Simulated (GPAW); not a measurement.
**Optical response of SnO (Romarchite)**

Aim: the dielectric function of SnO (Romarchite), and the optical constants that follow from it.

Program: GPAW 26.7.0. Level of theory: DFT, LDA, plane-wave PAW (GPAW data sets), scalar-relativistic, RPA, optical limit. Results are calculated unless marked as measured.

Most raw output is cut from this account.

## (1) Starting point

Symmetry: P4/nmm, No. 129, tetragonal system. Conventional cell: a = 3.799 Å, b = 3.799 Å, c = 4.841 Å, α = 90.00°, β = 90.00°, γ = 90.00°. Sn has 4 O at 2.22 Å nearest. O has 4 Sn at 2.22 Å nearest. Farther neighbours and most contacts between anions are not listed.

## (2) Ground state

The self-consistent density comes first; it also tells whether there is a gap, which decides the occupations and the need for a Drude term.

This step: DFT, LDA, plane-wave PAW (GPAW data sets), scalar-relativistic, ground state (GPAW 26.7.0).

The input, gs.py:

```python
from ase import Atoms
from ase.dft.bandgap import bandgap
from gpaw import GPAW, PW, FermiDirac

atoms = Atoms(['Sn', 'Sn', 'O', 'O'],
              cell=[[3.798600000000, 0.000000000000, 0.000000000000],
                    [0.000000000000, 3.798600000000, 0.000000000000],
                    [0.000000000000, 0.000000000000, 4.840800000000]],
              scaled_positions=[[0.000000000000, 0.500000000000, 0.763100000000],
                                [0.500000000000, 0.000000000000, 0.236900000000],
                                [0.500000000000, 0.500000000000, 0.000000000000],
                                [0.000000000000, 0.000000000000, 0.000000000000]],
              pbc=[True, True, True])
atoms.calc = GPAW(mode=PW(400), xc='LDA', kpts={'size': (6, 6, 5), 'gamma': True},
                  occupations=FermiDirac(0.05), maxiter=150, txt='gs.txt')
print('energy (eV)', atoms.get_potential_energy())
print('Fermi level (eV)', atoms.calc.get_fermi_level())
print('valence electrons', atoms.calc.get_number_of_electrons())
print('gap (eV)', bandgap(atoms.calc, output=None)[0])
print('direct gap (eV)', bandgap(atoms.calc, direct=True, output=None)[0])
atoms.calc.write('gs.gpw')
```

Command:

```
OMP_NUM_THREADS=1 python gs.py
```

The job ended after 15 s (1 thread of Arm Neoverse V2, shared host; peak memory 0.15 GiB).

Read-outs, printed or worked out from the files:

| Property | Result |
| --- | --- |
| energy | -22.68 eV |
| Fermi energy | 6.533 eV |
| electrons | 40 |

The gap, 0.10 eV, is so small that the occupations stay smeared, and the carriers that the smearing makes get a Drude term.

## (3) Bands for the response

The response needs many more empty bands than the density does.

This step: DFT, LDA, plane-wave PAW (GPAW data sets), scalar-relativistic, bands at fixed density (GPAW 26.7.0).

The input, nscf.py:

```python
from ase.dft.bandgap import bandgap
from gpaw import GPAW, FermiDirac

calc = GPAW('gs.gpw').fixed_density(kpts={'size': (10, 10, 8), 'gamma': True}, nbands=60, convergence={'bands': 54},
                                    occupations=FermiDirac(0.05), txt='nscf.txt')
print('gap (eV)', bandgap(calc, output=None)[0])
print('direct gap (eV)', bandgap(calc, direct=True, output=None)[0])
print('top band over the Fermi level (eV)', min(calc.get_eigenvalues(kpt=k)[53] for k in range(len(calc.get_ibz_k_points()))) - calc.get_fermi_level())
calc.write('full.gpw', mode='all')
```

Command:

```
OMP_NUM_THREADS=1 python nscf.py
```

Elapsed: 2.8 min, on 1 thread; peak memory 0.3 GiB.

## (4) Dielectric function, RPA

Transitions between filled and empty bands, summed over the zone, give the optical response, so mesh, band count and broadening shape it.

The induced potential is part of this response.

This step: DFT, LDA, plane-wave PAW (GPAW data sets), scalar-relativistic, RPA, optical limit (GPAW 26.7.0).

The input, df.py:

```python
from gpaw.response.df import DielectricFunction

df = DielectricFunction('full.gpw', frequencies={'type': 'nonlinear', 'domega0': 0.03, 'omega2': 8},
                        ecut=30,
                        eta=0.15,
                        nbands=54,
                        rate=0.1,
                        txt='df.txt')
for direction in ['x', 'z']:
    df.get_dielectric_function(xc='RPA', direction=direction, filename=f'df_{direction}.csv')
```

Command:

```
OMP_NUM_THREADS=1 python df.py
```

It took 27 s on 1 thread; peak memory 0.25 GiB.

The Im ε has structure finer than the step of the table below, so its rows give means over 1 eV, whole bins alone (the curve runs from 0.305 to 19.9 eV). Peaks (eV: height): E ∥ x 3.1: 10.9, 4.5: 9.76; E ∥ z 4.5: 12.5, 6.8: 5.85.

Sum at mesh points, not converged in k. Table of Im ε by photon energy; means over each step:

```tsv
photon energy (eV)	E ∥ x	E ∥ z
1	0.229	0.237
2	1.96	1.58
3	9.10	4.75
4	7.98	9.05
5	7.92	9.32
6	4.22	4.68
7	3.41	4.62
8	3.61	2.27
9	2.89	1.93
10	2.40	1.59
11	2.18	1.49
12	1.27	1.18
13	0.927	0.839
14	0.906	0.829
15	1.25	1.14
16	1.42	0.744
17	0.864	0.610
18	0.767	0.408
19	0.676	0.329
```

Values under 1 per cm are given as 1; sum at mesh points, not converged in k. Table of absorption coefficient by photon energy:

```tsv
photon energy (eV)	E ∥ x (1/cm)	E ∥ z (1/cm)
1	3467	3505
2	50307	43233
3	4.9e5	2.1e5
4	6.1e5	5.4e5
5	1.0e6	1.2e6
6	9.1e5	1.0e6
7	8.6e5	1.3e6
8	1.0e6	1.0e6
9	1.1e6	9.4e5
10	1.1e6	8.6e5
11	1.4e6	9.6e5
12	1.1e6	9.8e5
13	9.1e5	8.3e5
14	8.1e5	6.0e5
15	9.4e5	1.1e6
16	1.4e6	8.6e5
17	1.1e6	8.0e5
18	9.2e5	5.6e5
19	9.2e5	4.7e5
```

The loss function −Im 1/ε at q → 0 has structure finer than the step of the table below, so its rows give means over 0.5 eV, whole bins alone (the curve runs from 0.305 to 19.9 eV). Peaks (eV: height): E ∥ x 13.17: 1.18, 17.50: 1.35, 19.45: 1.44; E ∥ z 13.17: 1.30, 17.61: 1.57.

Sum at mesh points, not converged in k. Loss function −Im 1/ε at q → 0 against energy loss; means over each step:

```tsv
energy loss (eV)	E ∥ x	E ∥ z
1.0	0.00284	0.00371
1.5	0.00490	0.00545
2.0	0.0130	0.0160
2.5	0.0267	0.0326
3.0	0.0567	0.0402
3.5	0.0876	0.0558
4.0	0.103	0.0622
4.5	0.0940	0.0751
5.0	0.124	0.102
5.5	0.183	0.164
6.0	0.237	0.217
6.5	0.281	0.214
7.0	0.281	0.182
7.5	0.293	0.256
8.0	0.265	0.388
8.5	0.278	0.488
9.0	0.356	0.501
9.5	0.401	0.527
10.0	0.419	0.665
10.5	0.406	0.605
11.0	0.415	0.706
11.5	0.540	0.685
12.0	0.753	0.855
12.5	0.896	1.03
13.0	1.09	1.17
13.5	1.04	1.17
14.0	0.871	0.800
14.5	0.736	0.647
15.0	0.607	0.831
15.5	0.537	1.13
16.0	0.710	1.27
16.5	0.980	1.25
17.0	1.13	1.43
17.5	1.31	1.54
18.0	1.12	1.43
18.5	1.21	1.11
19.0	1.32	0.957
19.5	1.38	0.708
```

Sum at mesh points, not converged in k. Im ε, E ∥ x against photon energy; read off at these points:

```tsv
photon energy (eV)	without local fields	with local fields
0.5	0.212	0.194
1.0	0.244	0.199
1.5	0.528	0.419
2.0	2.14	1.67
2.5	6.73	4.90
3.0	13.7	10.8
3.5	10.9	9.41
4.0	8.04	7.30
4.5	9.95	9.70
5.0	7.46	7.96
5.5	4.81	5.13
6.0	4.04	4.18
6.5	3.50	3.44
7.0	3.66	3.45
7.5	3.56	3.16
8.0	4.41	3.75
8.5	3.99	3.65
9.0	2.94	2.73
9.5	2.64	2.51
10.0	2.64	2.41
10.5	2.51	2.44
11.0	2.26	2.32
11.5	1.45	1.60
12.0	1.12	1.20
12.5	1.05	1.10
13.0	0.928	0.956
13.5	0.886	0.868
14.0	1.02	0.986
14.5	0.924	0.872
15.0	1.32	1.27
15.5	1.81	1.76
16.0	1.39	1.43
16.5	0.984	1.01
17.0	0.868	0.898
17.5	0.683	0.706
18.0	0.766	0.771
18.5	0.729	0.777
19.0	0.625	0.662
19.5	0.564	0.595
```

The reflectivity at normal incidence has structure finer than the step of the table below, so its rows give means over 1 eV, whole bins alone (the curve runs from 0.305 to 19.9 eV). Peaks (eV: height): E ∥ x 3.0: 37.8, 5.2: 39.6, 8.7: 28.4, 11.5: 31.2, 16.1: 19.5; E ∥ z 5.1: 45.6, 7.2: 42.9, 11.6: 21.4, 15.3: 15.8.

Sum at mesh points, not converged in k. The reflectivity at normal incidence by photon energy; means over each step:

```tsv
photon energy (eV)	E ∥ x (%)	E ∥ z (%)
1	24.0	21.0
2	29.5	25.7
3	36.2	29.3
4	32.1	34.8
5	38.4	42.6
6	30.0	32.4
7	22.7	37.3
8	23.5	33.8
9	26.2	23.3
10	22.2	20.4
11	27.7	18.7
12	25.5	19.6
13	16.3	13.8
14	8.34	6.25
15	7.93	13.2
16	17.8	11.7
17	15.9	10.5
18	10.7	7.35
19	11.1	3.89
```

Optical constants at common wavelengths, from n + ik = √ε:

```tsv
wavelength (nm)	n x	k x	R (%) x	1/α x	n z	k z	R (%) z	1/α z
633	3.34	0.222	29.2	226 nm	3.05	0.192	25.8	263 nm
532	3.55	0.492	32.2	86 nm	3.10	0.457	27.1	93 nm
450	3.72	1.185	37.2	30 nm	3.13	0.602	28.1	59 nm
405	3.25	1.673	37.7	19 nm	3.18	0.712	29.2	45 nm
365	2.89	1.675	35.6	17 nm	3.21	1.103	32.2	26 nm
308	2.42	1.476	30.2	17 nm	3.10	1.331	33.3	18 nm
193	1.33	1.334	26.2	12 nm	1.52	1.372	26.2	11 nm
```

In reflection the computed colour is grey: x = 0.302, y = 0.318, luminous reflectivity 29 %.

## (5) Summary of results

At this level (LDA, RPA) SnO is a semimetal or has a tiny gap, with few carriers whose number hangs on mesh and smearing,. The mesh is too coarse to trust the carriers' weight, the reflectivity or the colour to better than tens of per cent. In reflection the computed colour is grey: x = 0.302, y = 0.318, luminous reflectivity 29 %. The carriers' damping of 0.1 eV is typed, not computed; it shapes the response at the lowest energies. Spin-orbit coupling is left out although heavy atoms are present. The gap is so small that the smearing puts carriers across it; at a true gap they would be absent, and excitons are missing too. In this version of GPAW the matrix elements of the optical limit are incomplete, which can lower ε − 1 by up to a tenth where first-row anions or d states rule, and shift it by more in d metals. GPAW's carrier term has the form −ωp²/(ω + i·rate)², which damps like twice the rate and fails at low energy, so the curves leave the lowest energies out. The sum runs over mesh points 0.17 Å⁻¹ apart with no interpolation, so peaks are partly noise of the mesh, and the Drude plasma energy, a sum over the Fermi surface, isn't converged.

[Machine, clock and banner lines and Python warnings are left out of the logs.]

[Logs are printed without paths, hosts, clocks, repeated set-up lines and the standing remarks that a program may print on its own settings, such as how far it seeks lower states.]

[Hosts, paths, dates, database ids (printed as entryN), source tags and the programs' standing remarks are cut or masked in the printed files.]
